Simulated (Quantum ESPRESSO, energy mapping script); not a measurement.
# MnSe: J from the energies of magnetic orders

How strongly do the moments of MnSe couple under PBE+U (2 eV), QE, GBRV? The plan is to run several orders and fit a Heisenberg model.

Program: Quantum ESPRESSO 7.5. Level of theory: PBE with U = 2 eV on Mn d, ortho-atomic projectors; plane waves, U on orthogonalised atomic orbitals unless named otherwise, collinear spin, no spin–orbit coupling. Results are calculated unless marked as measured.

## 1. The starting structure

Symmetry: P4/nmm, No. 129, tetragonal system. The conventional cell has a = 3.613 Å, b = 3.613 Å, c = 6.246 Å, α = 90.00°, β = 90.00°, γ = 90.00°. Nearest to Mn lie 4 Se at 2.39 Å and 4 Mn at 2.55 Å. Nearest to Se lie 4 Mn at 2.39 Å. Farther neighbours and most contacts between anions are not listed.

The cell comes from a database of computed structures, and need not be the one that the compound takes in experiment.

A Hubbard U penalises fractional filling of the shell. It raises the cost of virtual hops to the neighbours, so couplings that rest on such hops usually weaken. These runs use Quantum ESPRESSO.

## 2. Order 1: parallel, cell A of 4 atoms

The parallel order is the zero of energy for this cell and mesh.

The potential files are GBRV's for PBE; pw.x takes the functional from them.

Contents of pw.in:

```
&control
  calculation = 'scf'
  prefix = 'pw'
  outdir = './tmp/'
  pseudo_dir = './pseudo/'
  verbosity = 'low'
/
&system
  ibrav = 0
  nat = 4
  ntyp = 2
  ecutwfc = 45
  ecutrho = 360
  nbnd = 38
  occupations = 'smearing'
  smearing = 'fd'
  degauss = 0.00367493
  nspin = 2
  starting_magnetization(1) = 0.3000
/
&electrons
  conv_thr = 1.0e-08
  electron_maxstep = 120
  mixing_beta = 0.3
  mixing_mode = 'plain'
/
ATOMIC_SPECIES
  Mn 54.9380 Mn.upf
  Se 78.9710 Se.upf
CELL_PARAMETERS angstrom
  3.61328900 0.00000000 0.00000000
  0.00000000 3.61328900 0.00000000
  0.00000000 0.00000000 6.24635600
ATOMIC_POSITIONS crystal
  Mn 0.00000000 0.00000000 0.00000000
  Mn 0.50000000 0.50000000 0.00000000
  Se 0.50000000 0.00000000 0.75031700
  Se 0.00000000 0.50000000 0.24968300
K_POINTS automatic
  8 8 5 0 0 0
HUBBARD {ortho-atomic}
U Mn-3d 2
```

Command:

```console
> OMP_NUM_THREADS=1 mpirun -n 8 pw.x -nk 8 -in pw.in > pw.out
```

Log:

```text
Program PWSCF v.7.5 starts
[...]
unit-cell volume          =     550.3370 (a.u.)^3
     number of atoms/cell      =            4
[...]
number of electrons       =        42.00
     number of Kohn-Sham states=           38
     kinetic-energy cutoff     =      45.0000  Ry
     charge density cutoff     =     360.0000  Ry
     scf convergence threshold =      1.0E-08
[...]
Exchange-correlation= SLA  PW   PBE  PBE
[...]
Hubbard projectors: ortho-atomic
     Hubbard parameters of DFT+U (Dudarev formulation) in eV:
[...]
atomic species   magnetization
[...]
16 Sym. Ops., with inversion, found ( 8 have fractional translation)
[...]
number of k points=    45  Fermi-Dirac smearing, width (Ry)=  0.0037
[...]
Number of occupied Hubbard levels =   10.0000
     Atomic wfc used for Hubbard projectors are orthogonalized
[...]
iteration #  1     ecut=    45.00 Ry     beta= 0.30
[...]
Number of occupied Hubbard levels =   10.2930
     total energy              =    -509.22133483 Ry
     estimated scf accuracy    <       0.93595331 Ry
     total magnetization       =     8.21 Bohr mag/cell
     absolute magnetization    =     8.33 Bohr mag/cell
     iteration #  2     ecut=    45.00 Ry     beta= 0.30
[...]
total energy              =    -509.36342021 Ry
     estimated scf accuracy    <       0.48170072 Ry
     total magnetization       =     7.26 Bohr mag/cell
     absolute magnetization    =     7.58 Bohr mag/cell
     iteration #  3     ecut=    45.00 Ry     beta= 0.30
[...]
total energy              =    -509.43377394 Ry
     estimated scf accuracy    <       0.04334713 Ry
     total magnetization       =     7.98 Bohr mag/cell
     absolute magnetization    =     8.16 Bohr mag/cell
     iteration #  4     ecut=    45.00 Ry     beta= 0.30
[...]
total energy              =    -509.44563129 Ry
     estimated scf accuracy    <       0.01148303 Ry
     total magnetization       =     7.82 Bohr mag/cell
     absolute magnetization    =     8.05 Bohr mag/cell
     iteration #  5     ecut=    45.00 Ry     beta= 0.30
[...]
total energy              =    -509.44890580 Ry
     estimated scf accuracy    <       0.00237200 Ry
     total magnetization       =     7.56 Bohr mag/cell
     absolute magnetization    =     7.87 Bohr mag/cell
     iteration #  6     ecut=    45.00 Ry     beta= 0.30
[...]
total energy              =    -509.44978697 Ry
     estimated scf accuracy    <       0.00146664 Ry
     total magnetization       =     7.51 Bohr mag/cell
     absolute magnetization    =     7.84 Bohr mag/cell
     iteration #  7     ecut=    45.00 Ry     beta= 0.30
[...]
total energy              =    -509.45131594 Ry
     estimated scf accuracy    <       0.00026812 Ry
     total magnetization       =     7.32 Bohr mag/cell
     absolute magnetization    =     7.69 Bohr mag/cell
     iteration #  8     ecut=    45.00 Ry     beta= 0.30
[...]
total energy              =    -509.45135406 Ry
     estimated scf accuracy    <       0.00020453 Ry
     total magnetization       =     7.29 Bohr mag/cell
     absolute magnetization    =     7.66 Bohr mag/cell
     iteration #  9     ecut=    45.00 Ry     beta= 0.30
[...]
total energy              =    -509.45161408 Ry
     estimated scf accuracy    <       0.00002756 Ry
     total magnetization       =     7.21 Bohr mag/cell
     absolute magnetization    =     7.60 Bohr mag/cell
     iteration # 10     ecut=    45.00 Ry     beta= 0.30
[...]
total energy              =    -509.45163224 Ry
     estimated scf accuracy    <       0.00001504 Ry
     total magnetization       =     7.18 Bohr mag/cell
     absolute magnetization    =     7.58 Bohr mag/cell
     iteration # 11     ecut=    45.00 Ry     beta= 0.30
[...]
total energy              =    -509.45164990 Ry
     estimated scf accuracy    <       0.00000374 Ry
     total magnetization       =     7.20 Bohr mag/cell
     absolute magnetization    =     7.59 Bohr mag/cell
     iteration # 12     ecut=    45.00 Ry     beta= 0.30
[...]
total energy              =    -509.45165389 Ry
     estimated scf accuracy    <       0.00000015 Ry
     total magnetization       =     7.19 Bohr mag/cell
     absolute magnetization    =     7.58 Bohr mag/cell
     iteration # 13     ecut=    45.00 Ry     beta= 0.30
[...]
total energy              =    -509.45165413 Ry
     estimated scf accuracy    <       0.00000001 Ry
     total magnetization       =     7.19 Bohr mag/cell
     absolute magnetization    =     7.58 Bohr mag/cell
     iteration # 14     ecut=    45.00 Ry     beta= 0.30
[...]
total energy              =    -509.45165422 Ry
     estimated scf accuracy    <       0.00000001 Ry
[...]
------------------------ ATOM    2 ------------------------
     Tr[ns(  2)] (up, down, total) =   4.61378  1.05368  5.66746
     Atomic magnetic moment for atom   2 =   3.56009
     SPIN  1
     eigenvalues:
[...]
eigenvectors (columns):
[...]
occupation matrix ns (before diag.):
[...]
SPIN  2
     eigenvalues:
[...]
eigenvectors (columns):
[...]
occupation matrix ns (before diag.):
       0.101 -0.000 -0.000  0.000  0.000
      -0.000  0.189 -0.000  0.000  0.000
      -0.000 -0.000  0.189  0.000  0.000
       0.000  0.000  0.000  0.112 -0.000
       0.000  0.000  0.000 -0.000  0.461
     Number of occupied Hubbard levels =   11.3349
 ------ SPIN UP ------------
          k = 0.0000 0.0000 0.0000 (  2817 PWs)   bands (ev):
   -72.1830 -72.1124 -41.2366 -41.1691 -40.9247 -40.9247 -40.6572 -40.6572
    -5.9232  -5.0084   1.9169   2.6323   3.4041   3.4041   4.0694   5.2986
     5.2986   5.6379   5.7500   6.9203   7.4838   7.4838   8.2858   8.3250
    10.1089  10.1089  11.0207  13.4538  14.9319  15.1689  15.7766  15.7766
    18.4072  19.3159  20.2167  21.9188  22.5830  22.5830
          k = 0.0000 0.0000 0.1157 (  2821 PWs)   bands (ev):
   -72.1830 -72.1124 -41.2366 -41.1692 -40.9247 -40.9247 -40.6572 -40.6572
    -5.8761  -5.0726   1.9988   2.5765   3.3919   3.3919   4.0694   5.3194
     5.3194   5.7540   5.7800   6.9203   7.5252   7.5252   7.9038   8.2858
     9.9897   9.9897  11.5246  13.4300  14.7147  15.3389  16.0251  16.0251
    17.6957  18.5408  21.4817  21.4817  21.5996  22.2912
          k = 0.0000 0.0000 0.2314 (  2802 PWs)   bands (ev):
   -72.1830 -72.1124 -41.2365 -41.1691 -40.9247 -40.9247 -40.6572 -40.6572
    -5.7793  -5.1968   2.1796   2.4397   3.3727   3.3727   4.0695   5.3521
[...]
16.9527  17.6687  20.4501  20.4501  22.4636  23.1294
          k = 0.0000 0.1250 0.0000 (  2827 PWs)   bands (ev):
[...]
18.3758  19.1294  20.6029  20.9866  21.4072  21.5489
          k = 0.0000 0.1250 0.1157 (  2816 PWs)   bands (ev):
[...]
18.0403  18.2206  20.6100  21.1350  21.4803  21.6990
          k = 0.0000 0.1250 0.2314 (  2800 PWs)   bands (ev):
[...]
16.8501  18.4255  19.9691  20.1735  21.7950  22.3152
          k = 0.0000 0.2500 0.0000 (  2823 PWs)   bands (ev):
[...]
17.7364  19.4823  19.5384  20.2537  20.3141  21.3684
          k = 0.0000 0.2500 0.1157 (  2809 PWs)   bands (ev):
[...]
17.6192  19.0358  19.2747  20.4609  20.9257  21.1755
          k = 0.0000 0.2500 0.2314 (  2803 PWs)   bands (ev):
[...]
17.6744  18.8941  19.3705  20.4739  21.1348  21.1824
          k = 0.0000 0.3750 0.0000 (  2812 PWs)   bands (ev):
[...]
17.4116  18.4580  19.8427  20.4061  21.6117  21.6775
[...]
k = 0.0000-0.5000 0.0000 (  2814 PWs)   bands (ev):
[...]
[... cut ...]
[...]
k = 0.0000-0.5000 0.1157 (  2808 PWs)   bands (ev):
[...]
k = 0.0000-0.5000 0.2314 (  2818 PWs)   bands (ev):
[...]
k = 0.1250-0.5000 0.0000 (  2810 PWs)   bands (ev):
[...]
k = 0.1250-0.5000 0.1157 (  2808 PWs)   bands (ev):
[...]
k = 0.1250-0.5000 0.2314 (  2796 PWs)   bands (ev):
[...]
k = 0.2500 0.3750 0.1157 (  2809 PWs)   bands (ev):
[...]
k = 0.2500 0.3750 0.2314 (  2804 PWs)   bands (ev):
[...]
k = 0.2500-0.5000 0.0000 (  2780 PWs)   bands (ev):
[...]
k = 0.2500-0.5000 0.1157 (  2808 PWs)   bands (ev):
[...]
k = 0.2500-0.5000 0.2314 (  2806 PWs)   bands (ev):
[...]
k = 0.3750 0.3750 0.0000 (  2802 PWs)   bands (ev):
[...]
k = 0.3750 0.3750 0.1157 (  2807 PWs)   bands (ev):
[...]
k = 0.3750 0.3750 0.2314 (  2812 PWs)   bands (ev):
[...]
k = 0.3750-0.5000 0.0000 (  2806 PWs)   bands (ev):
[...]
k = 0.3750-0.5000 0.1157 (  2804 PWs)   bands (ev):
[...]
20.0539  20.0539  22.2267  22.2267  22.6018  22.6018
          k = 0.3750-0.5000 0.2314 (  2806 PWs)   bands (ev):
[...]
18.5034  18.5034  22.3591  22.3591  24.0146  24.0146
          k =-0.5000-0.5000 0.0000 (  2804 PWs)   bands (ev):
[...]
21.1277  21.1277  21.6437  21.6437  21.8201  21.8201
          k =-0.5000-0.5000 0.1157 (  2808 PWs)   bands (ev):
[...]
12.3930  12.3930  14.4219  14.4219  15.3759  15.3759  18.2188  18.2188
    19.4656  19.4656  23.1248  23.1248  23.3356  23.3356
          k =-0.5000-0.5000 0.2314 (  2820 PWs)   bands (ev):
   -68.2870 -68.2870 -37.3267 -37.3267 -37.2439 -37.2439 -36.9418 -36.9418
    -4.4809  -4.4809   3.4538   3.4538   4.7968   4.7968   5.5677   5.5677
     8.2402   8.2402   8.4258   8.4258  11.0342  11.0342  11.2666  11.2666
    12.5386  12.5386  15.1276  15.1276  16.1163  16.1163  16.6685  16.6685
    17.7632  17.7632  24.4000  24.4000  24.9567  24.9572
     the Fermi energy is     8.7545 ev
!    total energy              =    -509.45165429 Ry
     estimated scf accuracy    <          1.5E-09 Ry
     smearing contrib. (-TS)   =      -0.00201382 Ry
     internal energy E=F+TS    =    -509.44964047 Ry
     The total energy is F=E-TS. E is the sum of the following terms:
     one-electron contribution =    -448.67722584 Ry
     hartree contribution      =     238.20010374 Ry
     xc contribution           =    -113.14004553 Ry
     ewald contribution        =    -185.99392370 Ry
     Hubbard energy            =       0.16145087 Ry
     total magnetization       =     7.19 Bohr mag/cell
     absolute magnetization    =     7.58 Bohr mag/cell
     convergence has been achieved in  15 iterations
=------------------------------------------------------------------------------=
   JOB DONE.
=------------------------------------------------------------------------------=
```

Wall time 33 s (8 MPI ranks of Arm Neoverse V2, shared host); peak memory 1.2 GiB.

Spin moment in the sphere by atom:

```tsv
atom	spin moment in the sphere (μB)
Mn1	3.30
Mn2	3.30
Se3	-0.05
Se4	-0.05
```

The run ends ferromagnetic.

## 3. Compensated +− start in cell A (4 atoms)

This order reverses 4 of the 4 neighbours at 2.56 Å, 0 of the 4 neighbours at 3.61 Å and 0 of the 4 neighbours at 5.11 Å, counted for an average magnetic atom.

Changes to pw.in since step 2:

```diff
@@ -10,6 +10,6 @@
   nat = 4
-  ntyp = 2
+  ntyp = 3
   ecutwfc = 45
   ecutrho = 360
-  nbnd = 38
+  nbnd = 33
   occupations = 'smearing'
@@ -19,2 +19,3 @@
   starting_magnetization(1) = 0.3000
+  starting_magnetization(2) = -0.3000
 /
@@ -27,3 +28,4 @@
 ATOMIC_SPECIES
-  Mn 54.9380 Mn.upf
+  Mn1 54.9380 Mn.upf
+  Mn2 54.9380 Mn.upf
   Se 78.9710 Se.upf
@@ -34,4 +36,4 @@
 ATOMIC_POSITIONS crystal
-  Mn 0.00000000 0.00000000 0.00000000
-  Mn 0.50000000 0.50000000 0.00000000
+  Mn1 0.00000000 0.00000000 0.00000000
+  Mn2 0.50000000 0.50000000 0.00000000
   Se 0.50000000 0.00000000 0.75031700
@@ -41,2 +43,3 @@
 HUBBARD {ortho-atomic}
-U Mn-3d 2
+U Mn1-3d 2
+U Mn2-3d 2
```

Log:

```text
[banner, memory and clock lines left out]
Program PWSCF v.7.5 starts
[...]
unit-cell volume          =     550.3370 (a.u.)^3
     number of atoms/cell      =            4
[...]
number of electrons       =        42.00
     number of Kohn-Sham states=           33
     kinetic-energy cutoff     =      45.0000  Ry
     charge density cutoff     =     360.0000  Ry
     scf convergence threshold =      1.0E-08
[...]
Exchange-correlation= SLA  PW   PBE  PBE
[...]
Hubbard projectors: ortho-atomic
     Hubbard parameters of DFT+U (Dudarev formulation) in eV:
[...]
atomic species   magnetization
[...]
8 Sym. Ops. (no inversion) found
[...]
number of k points=    45  Fermi-Dirac smearing, width (Ry)=  0.0037
[...]
Number of occupied Hubbard levels =   10.0000
     Atomic wfc used for Hubbard projectors are orthogonalized
[...]
iteration #  1     ecut=    45.00 Ry     beta= 0.30
[...]
Number of occupied Hubbard levels =   10.2165
     total energy              =    -509.31830086 Ry
     estimated scf accuracy    <       1.09419104 Ry
     total magnetization       =    -0.00 Bohr mag/cell
     absolute magnetization    =     7.90 Bohr mag/cell
     iteration #  2     ecut=    45.00 Ry     beta= 0.30
[...]
total energy              =    -509.47739844 Ry
     estimated scf accuracy    <       0.46422980 Ry
     total magnetization       =    -0.00 Bohr mag/cell
     absolute magnetization    =     7.59 Bohr mag/cell
     iteration #  3     ecut=    45.00 Ry     beta= 0.30
[...]
total energy              =    -509.55019100 Ry
     estimated scf accuracy    <       0.04743117 Ry
     total magnetization       =    -0.00 Bohr mag/cell
     absolute magnetization    =     7.96 Bohr mag/cell
[...]
total energy              =    -509.56307431 Ry
[...]
iteration # 12     ecut=    45.00 Ry     beta= 0.30
[...]
total energy              =    -509.56307439 Ry
     estimated scf accuracy    <       0.00000001 Ry
     total magnetization       =     0.00 Bohr mag/cell
     absolute magnetization    =     7.90 Bohr mag/cell
     iteration # 13     ecut=    45.00 Ry     beta= 0.30
[...]
Magnetic moment per site  (integrated on atomic sphere of radius R)
     atom   1 (R=0.272)  charge= 13.1163  magn=  3.5218
     atom   2 (R=0.272)  charge= 13.1160  magn= -3.5217
     atom   3 (R=0.272)  charge=  3.5103  magn=  0.0000
[...]
SPIN  2
     eigenvalues:
[...]
eigenvectors (columns):
[...]
occupation matrix ns (before diag.):
[...]
------------------------ ATOM    2 ------------------------
     Tr[ns(  2)] (up, down, total) =   0.90070  4.69626  5.59696
     Atomic magnetic moment for atom   2 =  -3.79556
     SPIN  1
     eigenvalues:
[...]
eigenvectors (columns):
[...]
occupation matrix ns (before diag.):
[...]
SPIN  2
     eigenvalues:
[...]
eigenvectors (columns):
[...]
occupation matrix ns (before diag.):
[...]
0.000  0.000  0.000  0.962 -0.000
       0.000  0.000  0.000 -0.000  0.909
     Number of occupied Hubbard levels =   11.1939
 ------ SPIN UP ------------
          k = 0.0000 0.0000 0.0000 (  2817 PWs)   bands (ev):
   -72.7050 -68.5821 -41.5188 -41.4532 -41.4532 -37.4598 -37.4598 -37.4103
    -5.7625  -4.8112   2.3833   3.2379   3.7809   3.7809   4.5348   5.5090
     6.1766   6.1766   8.0802   8.5889   8.5889   9.7096  10.2184  10.8569
[...]
18.7745
          k = 0.0000 0.0000 0.1157 (  2821 PWs)   bands (ev):
[...]
18.2265
          k = 0.0000 0.0000 0.2314 (  2802 PWs)   bands (ev):
[...]
17.4762
[...]
k = 0.0000-0.5000 0.0000 (  2814 PWs)   bands (ev):
[...]
k = 0.0000-0.5000 0.1157 (  2808 PWs)   bands (ev):
[...]
k = 0.0000-0.5000 0.2314 (  2818 PWs)   bands (ev):
[...]
[... cut ...]
[...]
k = 0.3750 0.3750 0.1157 (  2807 PWs)   bands (ev):
[...]
k = 0.3750 0.3750 0.2314 (  2812 PWs)   bands (ev):
[...]
k = 0.3750-0.5000 0.1157 (  2804 PWs)   bands (ev):
[...]
k = 0.3750-0.5000 0.2314 (  2806 PWs)   bands (ev):
[...]
k =-0.5000-0.5000 0.0000 (  2804 PWs)   bands (ev):
[...]
k =-0.5000-0.5000 0.1157 (  2808 PWs)   bands (ev):
[...]
18.9224
          k =-0.5000-0.5000 0.2314 (  2820 PWs)   bands (ev):
[...]
4.9775   5.8576   5.8576   5.8636   6.1083   9.5773   9.5773  10.5961
    10.7786  11.4454  14.6060  14.6060  15.7028  15.8219  16.3578  16.3578
    17.1130
     the Fermi energy is     8.9891 ev
!    total energy              =    -509.56307442 Ry
     estimated scf accuracy    <          4.0E-09 Ry
     smearing contrib. (-TS)   =      -0.00000158 Ry
     internal energy E=F+TS    =    -509.56307284 Ry
     The total energy is F=E-TS. E is the sum of the following terms:
     one-electron contribution =    -448.02212771 Ry
     hartree contribution      =     237.49420194 Ry
     xc contribution           =    -113.18961957 Ry
     ewald contribution        =    -185.99392370 Ry
     Hubbard energy            =       0.14839621 Ry
     total magnetization       =     0.00 Bohr mag/cell
     absolute magnetization    =     7.90 Bohr mag/cell
     convergence has been achieved in  13 iterations
```

Wall time 28 s (8 MPI ranks); peak memory 1.2 GiB.

Spin moment in the sphere by atom:

```tsv
atom	spin moment in the sphere (μB)
Mn1	3.52
Mn2	-3.52
Se3	0.00
Se4	0.00
```

The run ends antiferromagnetic, 764.82 meV a magnetic atom below the parallel order of its cell, a difference that unlike orbital or electronic states can set, not exchange alone.

## 4. Run 3 (parallel; cell B, 8 atoms)

A new cell needs its own zero of energy.

Contents of pw.in:

```
&control
  calculation = 'scf'
  prefix = 'pw'
  outdir = './tmp/'
  pseudo_dir = './pseudo/'
  verbosity = 'low'
/
&system
  ibrav = 0
  nat = 8
  ntyp = 2
  ecutwfc = 45
  ecutrho = 360
  nbnd = 71
  occupations = 'smearing'
  smearing = 'fd'
  degauss = 0.00367493
  nspin = 2
  starting_magnetization(1) = 0.3000
/
&electrons
  conv_thr = 2.0e-08
  electron_maxstep = 120
  mixing_beta = 0.3
  mixing_mode = 'plain'
/
ATOMIC_SPECIES
  Mn 54.9380 Mn.upf
  Se 78.9710 Se.upf
CELL_PARAMETERS angstrom
  -3.61328900 0.00000000 0.00000000
  0.00000000 3.61328900 6.24635600
  0.00000000 3.61328900 -6.24635600
ATOMIC_POSITIONS crystal
  Mn 0.00000000 0.00000000 0.00000000
  Mn 0.00000000 0.50000000 0.50000000
  Mn 0.50000000 0.25000000 0.25000000
  Mn 0.50000000 0.75000000 0.75000000
  Se 0.50000000 0.37515850 0.62484150
  Se 0.50000000 0.87515850 0.12484150
  Se 0.00000000 0.37484150 0.12515850
  Se 0.00000000 0.87484150 0.62515850
K_POINTS automatic
  8 5 5 0 0 0
HUBBARD {ortho-atomic}
U Mn-3d 2
```

Log:

```text
[banner, memory and clock lines left out]
Program PWSCF v.7.5 starts
[...]
unit-cell volume          =    1100.6740 (a.u.)^3
     number of atoms/cell      =            8
[...]
number of electrons       =        84.00
     number of Kohn-Sham states=           71
     kinetic-energy cutoff     =      45.0000  Ry
     charge density cutoff     =     360.0000  Ry
[...]
The total energy is F=E-TS. E is the sum of the following terms:
     one-electron contribution =    -897.37469566 Ry
     hartree contribution      =     476.41071408 Ry
     xc contribution           =    -226.27144639 Ry
     ewald contribution        =    -371.98784740 Ry
     Hubbard energy            =       0.32461000 Ry
     total magnetization       =    14.31 Bohr mag/cell
     absolute magnetization    =    15.11 Bohr mag/cell
     convergence has been achieved in  19 iterations
[key lines of the parts left out:]
!    total energy              =   -1018.90285883 Ry
the Fermi energy is     8.7553 ev
```

Elapsed: 2.9 min, on 8 MPI ranks; peak memory 2.2 GiB.

The run ends ferromagnetic. For each magnetic atom its energy differs from the parallel run of the first cell by 1.81 meV, an error that one common reference would have brought in.

(Continued in part 2 of 2.)

[Logs and program files are shortened in this print: banners, set-up blocks, solver, clock and traceback lines can be left out without a mark of their own.]

[Logs are printed without paths, hosts, clocks, repeated set-up lines and the standing remarks that a program may print on its own settings, such as how far it seeks lower states.]

[Hosts, paths, dates, database ids (printed as entryN), source tags and the programs' standing remarks are cut or masked in the printed files.]

[Where a cell is said to come from a database of computed structures, the database is the Materials Project.]
